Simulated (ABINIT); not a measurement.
# GeS (Pnma): G0W0 with ABINIT, start to end, part 3 of 3

How does a plane-wave GW calculation on GeS (Pnma) run from the first input to the gap?

ABINIT 10.8.3; PBE and many-body steps on it, plane waves. Known limits of the many-body steps: not at the basis limit; no spin-orbit coupling; coarse k mesh.

So far. Step 4 (Empty states on the mesh, 1×4×4 mesh, 156 bands): On this mesh the gap is 1.131 eV. Step 5 (Screening, 1×4×4 mesh, 142 bands, screening to 95.2 eV): Local fields lower ε∞ by 14 %. On a Γ-centred mesh this coarse the value itself is usually too large, while a short band sum pulls it down.

## 6. Self-energy, 1×4×4 mesh, 142 bands, screening to 95.2 eV

The self-energy is evaluated for the states that the input lists, and the levels follow from it, in one-shot runs by the linearised quasiparticle equation.

This step: G0W0 on PBE, plane waves, norm-conserving pseudopotentials.

Contents of run.abi:

```
acell 3*1.0 Angstrom
rprim 
  10.481000000000 0.000000000000 0.000000000000
  0.000000000000 3.646000000000 0.000000000000
  0.000000000000 0.000000000000 4.299000000000
ntypat 2
znucl 32 16
natom 8
typat 1 1 1 1 2 2 2 2
xred 
  0.122100000000 0.250000000000 0.127700000000
  0.377900000000 0.750000000000 0.627700000000
  0.622100000000 0.250000000000 0.372300000000
  0.877900000000 0.750000000000 0.872300000000
  0.849500000000 0.250000000000 0.502300000000
  0.650500000000 0.750000000000 0.002300000000
  0.349500000000 0.250000000000 0.997700000000
  0.150500000000 0.750000000000 0.497700000000
pp_dirpath "pseudos"
pseudos "Ge.upf, S.upf"
ecut 56
ngkpt 1 4 4
nshiftk 1
shiftk 0 0 0
kptopt 1
chksymbreak 0
istwfk *1
occopt 1
irdwfk 1
optdriver 4
nband 142
gwcalctyp 0
ecutsigx 56
symsigma 1
nkptgw 1
kptgw 
  0.0000000000 0.0000000000 0.0000000000
bdgw 
  55 58
ecuteps 3.5
irdscr 1
ppmodel 1
indata_prefix "in"
outdata_prefix "out"
tmpdata_prefix "tmp"
gwmem 10
```

The run is started by

```bash
OMP_NUM_THREADS=1 mpirun -n 8 abinit run.abi > log
```

Numbers of over 12 decimals in the logs are rounded to 6 here.

The program printed:

```text
.Version 10.8.3 of ABINIT. v10.8.2 released Aug 2026.

 Symmetries : space group Pn m a (# 62); Bravais oP (primitive ortho.)
[... echo of the input left out ...]
== DATASET  1 ==================================================================
-   mpi_nproc: 8, omp_nthreads: 1 (-1 if OMP is not activated)

--- !DatasetInfo
iteration_state: {dtset: 1, }
dimensions: {natom: 8, nkpt: 9, mband: 142, nsppol: 1, nspinor: 1, nspden: 1, mpw: 22228, }
cutoff_energies: {ecut:  56.0, pawecutdg:  -1.0, }
electrons: {nelect:   1.12000000E+02, charge:   0.00000000E+00, occopt:   1.00000000E+00, tsmear:   1.00000000E-02, }

 SIGMA: Calculation of the GW corrections

 Based on a program developped by R.W. Godby, V. Olevano, G. Onida, and L. Reining.
 Incorporated in ABINIT by V. Olevano, G.-M. Rignanese, and M. Torrent.
.Using double precision arithmetic ; gwpc =  8

[... cell and pseudopotentials left out ...]
--------------------------------------------------------------------------------

 ==== K-mesh for the wavefunctions ====
 Number of points in the irreducible wedge :     9
[... list of points left out ...]
 Together with  8 symmetry operations and time-reversal symmetry
 yields    16 points in the full Brillouin Zone.

 ==== Q-mesh for screening function ====
 Number of points in the irreducible wedge :     9
[... list of points left out ...]
 Together with  8 symmetry operations and time-reversal symmetry
 yields    16 points in the full Brillouin Zone.

 vcoul_init : cutoff-mode = AUXILIARY_FUNCTION
 q-points for optical limit:   1
     1)      0.000010    0.000020    0.000030
 setmesh: FFT mesh size selected  =   144x   50x   60
          total number of points  =       432000

 Number of electrons calculated from density =  112.0000; Expected =  112.0000
 average of density, n =  0.101026
 r_s =    1.3320
 omega_plasma =   30.6601 [eV]

 === KS Band Gaps ===
  >>>> For spin  1
   Minimum direct gap =   1.1306 [eV], located at k-point      :   0.0000  0.0000  0.0000
   Fundamental gap    =   1.1306 [eV], Top of valence bands at :   0.0000  0.0000  0.0000
                                       Bottom of conduction at :   0.0000  0.0000  0.0000
 SIGMA fundamental parameters:
 PLASMON POLE MODEL  1
 number of plane-waves for SigmaX                22179
 number of plane-waves for SigmaC and W            351
 number of plane-waves for wavefunctions         22179
 number of bands                                   142
 number of independent spin polarizations            1
 number of spinorial components                      1
 number of k-points in IBZ                           9
 number of q-points in IBZ                           9
 number of symmetry operations                       8
 number of k-points in BZ                           16
 number of q-points in BZ                           16
 number of frequencies for dSigma/dE                 9
 frequency step for dSigma/dE [eV]                0.25
 number of omega for Sigma on real axis              0
 max omega for Sigma on real axis  [eV]           0.00
 zcut for avoiding poles [eV]                     0.10

 EPSILON^-1 parameters (SCR file):
 dimension of the eps^-1 matrix on file            351
 dimension of the eps^-1 matrix used               351
 number of plane-waves for wavefunctions         22179
 number of bands                                   142
 number of q-points in IBZ                           9
 number of frequencies                               2
 number of real frequencies                          1
 number of imag frequencies                          1

 matrix elements of self-energy operator (all in [eV])

 Perturbative Calculation

--- !SelfEnergy_ee
iteration_state: {dtset: 1, }
kpoint     : [   0.000,    0.000,    0.000, ]
spin       : 1
KS_gap     :    1.131
QP_gap     :    1.681
Delta_QP_KS:    0.551
data: !SigmaeeData |
     Band     E0 <VxcDFT>   SigX SigC(E0)      Z dSigC/dE  Sig(E)    E-E0       E
       55   4.583 -12.823 -15.086   2.216   0.775  -0.290 -12.860  -0.036   4.547
       56   5.423 -13.494 -15.302   1.928   0.777  -0.287 -13.401   0.093   5.516
       57   6.554 -11.378  -7.293  -3.276   0.796  -0.257 -10.735   0.643   7.197
       58   8.008 -11.105  -6.965  -3.366   0.797  -0.255 -10.488   0.617   8.625

== END DATASET(S) ==============================================================
================================================================================

 -outvars: echo values of variables after computation  --------
           etotal      0.0000000000E+00
            nband         142
             nkpt           9
          spgroup          62
 [... the other variables as echoed above ...]

 Calculation completed.
```

It took 10 s on 8 MPI ranks of Arm Neoverse V2, shared host; peak memory 2.6 GiB.

Numbers from this step:

```
G0W0 gap on the points computed              : 1.681 eV
starting gap on the mesh                     : 1.131 eV
k of the valence top                         : 0, 0, 0
k of the conduction bottom                   : 0, 0, 0
Z at the valence top                         : 0.777
Z at the conduction bottom                   : 0.796
least direct G0W0 gap on the computed points : 1.681 eV
```

The gap on the mesh goes from 1.13 eV to 1.68 eV, a correction of +0.55 eV.

Limits: finite bands, cutoff and mesh; no spin-orbit coupling; coarse k mesh. v1 is the top filled band, c1 the lowest empty one. The levels before and after the correction (eV, zero at the valence-band top of each column):

|  | conduction bottom | valence top |
| --- | --- | --- |
| Kohn-Sham | 1.13 | 0.00 |
| G0W0 | 1.68 | 0.00 |

|  | level | energy (eV) |
| --- | --- | --- |
| Kohn-Sham | Γ v2 | -0.840 |
| Kohn-Sham | Γ v1 | 0.000 |
| Kohn-Sham | Γ c1 | 1.131 |
| Kohn-Sham | Γ c2 | 2.585 |
| G0W0 | Γ v2 | -0.969 |
| G0W0 | Γ v1 | 0.000 |
| G0W0 | Γ c1 | 1.681 |
| G0W0 | Γ c2 | 3.109 |

## 7. Where the time went

Times are wall times on 8 MPI ranks of Arm Neoverse V2, shared host, good to a factor of about two.

| step | time | share | memory (GiB) |
| --- | --- | --- | --- |
| ground state | 4.7 min | 25 % | 1.8 |
| bands along the symmetry lines | 4.1 min | 22 % | 1.8 |
| empty states on the mesh | 4.4 min | 24 % | 1.3 |
| screening | 5.2 min | 28 % | 4 |
| self-energy | 10 s | 1 % | 2.6 |

## 8. What came out

```
PBE gap              : 1.13 eV, direct
G0W0 gap on the mesh : 1.68 eV
GW settings          : 1×4×4 mesh, 142 bands, screening to 95.2 eV, Godby-Needs plasmon pole
known limits         : not at the basis limit; no spin-orbit coupling; coarse k mesh
```

G0W0 moves the gap on the mesh from 1.13 eV to 1.68 eV (+0.55 eV), with Z of 0.78 and 0.80 at the edges. Local fields lower the RPA ε∞ on this mesh from 13.67 to 11.81; a Γ-centred mesh this coarse tends to raise both, most where the direct gap is narrow, while a short band sum lowers them. Only 1 of the mesh's irreducible points was corrected, so a valley elsewhere could overtake. Against experiment, by G0W0@PBE: the direct gap of 1.68 eV lies −0.10 eV from the measured 1.78 eV (exciton, 5 K, 2021); the direct gap of 1.68 eV lies −0.10 eV from the measured 1.778 eV (exciton, 0 K, encapsulated, 2023). An exciton line or allowed optical edge lies below the quasiparticle gap by the binding energy; a forbidden edge can push the onset above it. The calculation has static nuclei and no excitons; a measured gap holds zero-point and thermal motion, which mostly lowers it. Bands and cutoff are finite, so the gap is not at the basis limit. The miss can reach some tenths of an eV and take either sign; the mesh is an error of its own. In the G0W0 run levels were corrected at 1 k point alone, so a gap called «on the mesh» is the least over those, and an edge elsewhere would be missed. The 1×4×4 mesh is coarse for this cell, which bears on the long-range parts of exchange and screening. The many-body steps are scalar-relativistic: spin-orbit coupling is not in them.

[Paths, hosts, dates, memory and timing lines, banners, echoed tables and standing remarks are left out of the program output.]

[Logs are printed without paths, hosts, clocks, repeated set-up lines and the standing remarks that a program may print on its own settings, such as how far it seeks lower states.]

[Runs of the session that timed out or met a known fault of the program may be left out.]

[Hosts, paths, dates, database ids (printed as entryN), source tags and the programs' standing remarks are cut or masked in the printed files.]

[G0W0 gaps are taken among the corrected bands and points alone; a level outside them can change the order at an edge.]

[Where the unnamed code stands beside ABINIT at settings called matched, ABINIT's density can come from a denser mesh and the files from another edition; pairs whose starting gaps differed by over 0.03 eV were left out, so agreement reads better than it is.]
